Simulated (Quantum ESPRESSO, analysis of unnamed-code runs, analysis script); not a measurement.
Records of electronic-structure calculations.

**Cd_Al in AlN (P6_3mc): levels at two cutoffs (Quantum ESPRESSO)**

The cell holds 72 atoms: 35 Al, 36 N and 1 Cd. Cell: a = 9.345 Å, b = 9.345 Å, c = 9.978 Å, α = 90.0°, β = 90.0°, γ = 120.0°. It derives from AlN (space group P6_3mc). Nearest the centre at fractional (0.444, 0.556, 0.500): Cd34 at 0.02 Å, N35 at 2.13 Å, N43 at 2.14 Å, N11 at 2.14 Å, N40 at 2.18 Å, N36 at 3.08 Å, Al41 at 3.12 Å, Al9 at 3.12 Å.

| Quantity | Value |
| --- | --- |
| method | Quantum ESPRESSO plane-wave DFT, PBEsol, GBRV 1.5 PBEsol potentials; relaxation of all atoms of a defect supercell (and 2 further levels or steps) |
| program | Quantum ESPRESSO 7.5 and analysis script |
| settings of one run | k points one point (1/4, 1/4, 1/4), cutoff 544.228 eV, 153 bands, valence Al: 3.0, N: 5.0, Cd: 12.0 e, potential kinds Al: us, N: us, Cd: us, pp set GBRV 1.5 PBEsol, ecut scale 0.9, cell from relaxed with Quantum ESPRESSO at this level in an earlier run |
| cost | 5 runs, 40 min in all on 4 MPI ranks of Arm Neoverse V1, shared host (the runs of this entry) |
| notes | The program’s warnings: negative rho. What this leaves open: one k-point off the zone centre stands for the whole zone; PBEsol makes the gap too small and tends to spread out bound carriers; spin–orbit coupling, which can matter with heavy atoms, is left out. |
| difference in the gap | 0.037 eV |
| largest difference in a level | 0.007 eV |
| largest difference in a formation energy | 0.030 eV |

The corrected levels differ by at most 0.007 eV, the gaps by 0.037 eV and the formation energies by 0.030 eV. The cutoff of 27 Ry gives (0/−1) at 0.54 eV above the valence top, in a gap of 4.04 eV (charges −1 to 0 were run).

[Hosts, paths, dates, database ids (printed as entryN), source tags and the programs' standing remarks are cut or masked in the printed files.]
